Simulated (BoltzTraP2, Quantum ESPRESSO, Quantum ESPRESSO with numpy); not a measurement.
# AlN: Seebeck coefficient, 300 K against p-type doping, fitted and tested on a withheld row

The database entry behind the starting cell differs from later determinations by our own check (inner coordinate u about 0.002 short), so it need not match the best structure at ambient conditions.

System: AlN, 2 Al and 2 N in the cell, space group P6_3mc. Cell as run: a = 3.113, b = 3.113, c = 4.981 Å, angles 90.0, 90.0, 120.0°, 4 atoms. From the study “Band extrema and thermoelectric coefficients of AlN”.

Method: DFT LDA, scalar-relativistic, plane waves, PseudoDojo norm-conserving pseudopotentials (Quantum ESPRESSO 7.5). Settings shared by all rows: cutoff 84 Ry. Semilocal functionals usually give gaps that are too small, and light masses that are too light along with them.

Mean of the diagonal.

Computed values, one withheld:

```
p-type doping (cm⁻³)  Seebeck coefficient, 300 K (μV/K)
            1.000e17                                  ?
            1.000e18                              575.8
            3.000e18                              481.4
            1.000e19                              378.5
            3.000e19                              286.6
            1.000e20                              192.7
            3.000e20                              123.5
            1.000e21                               87.7
```

Q: What Seebeck coefficient, 300 K should the row at p-type doping = 1.000e17 cm⁻³ hold? Fit a suitable law to the other rows.

**Law.** For a non-degenerate semiconductor the Seebeck coefficient moves by (k/e) ln 10 = 198 μV/K for each decade of carriers, a straight line in log10 n. Only rows with |S| over 200 μV/K (a picked bound, near the onset of degeneracy) and past any maximum of |S| are used. In symbols, S = c0 + c1 log10 n, with Seebeck coefficient, 300 K in μV/K.

**Fit.** Least squares on 4 rows: the means are 18.7385 for log10 n and 430.575 for the value; the sums about the means are Sxx = 1.22753 and Sxy = -240.483. So c1 = Sxy/Sxx = -195.908 and c0 = 430.575 − c1 × 18.7385 = 4101.59.

```
p-type doping (cm⁻³)  log10 n  computed     fit  computed − fit
            1.000e18       18     575.8  575.25            0.55
            3.000e18   18.477     481.4  481.80           -0.40
            1.000e19       19     378.5  379.34           -0.84
            3.000e19   19.477     286.6  285.89            0.71
```

The slope is -196 μV/K a decade, 99 % of the non-degenerate 198.

**Prediction.** At p-type doping = 1.000e17 cm⁻³, log10 n = 17, so the law predicts 771.15 μV/K. The computed value is 774.1 μV/K, 2.95 above the prediction (0.4 % of it). The row lies beyond the fitted rows, so this is an extrapolation. The miss is 4.6 times the rms residual of the fit, 0.65.

Wall times in the study that this comes from, which may hold more runs than are used here (Quantum ESPRESSO's pw.x, LDA, AlN, 4 atoms, cutoff 84 Ry), all on 8 MPI ranks of AMD EPYC 7R43 (Zen 3), shared host:

| run | k-mesh | dense mesh | runs | wall time |
| --- | --- | --- | --- | --- |
| SCF | 6×6×4 | – | 1 | 5.1 s |
| SCF | 9×9×6 | – | 1 | 11 s |
| states at fixed density | 24×24×12 | 24×24×12 | 1 | 42 s |
| bands at fixed density | – | – | 2 | 3.9 to 23 s each |

Each time is that of one step. Some steps read the files of earlier runs, which need not all be listed here.

[Launcher and loader lines and one remark on files are left out of these logs.]

[Logs are printed without paths, hosts, clocks, repeated set-up lines and the standing remarks that a program may print on its own settings, such as how far it seeks lower states.]

[Hosts, paths, dates, database ids (printed as entryN), source tags and the programs' standing remarks are cut or masked in the printed files.]
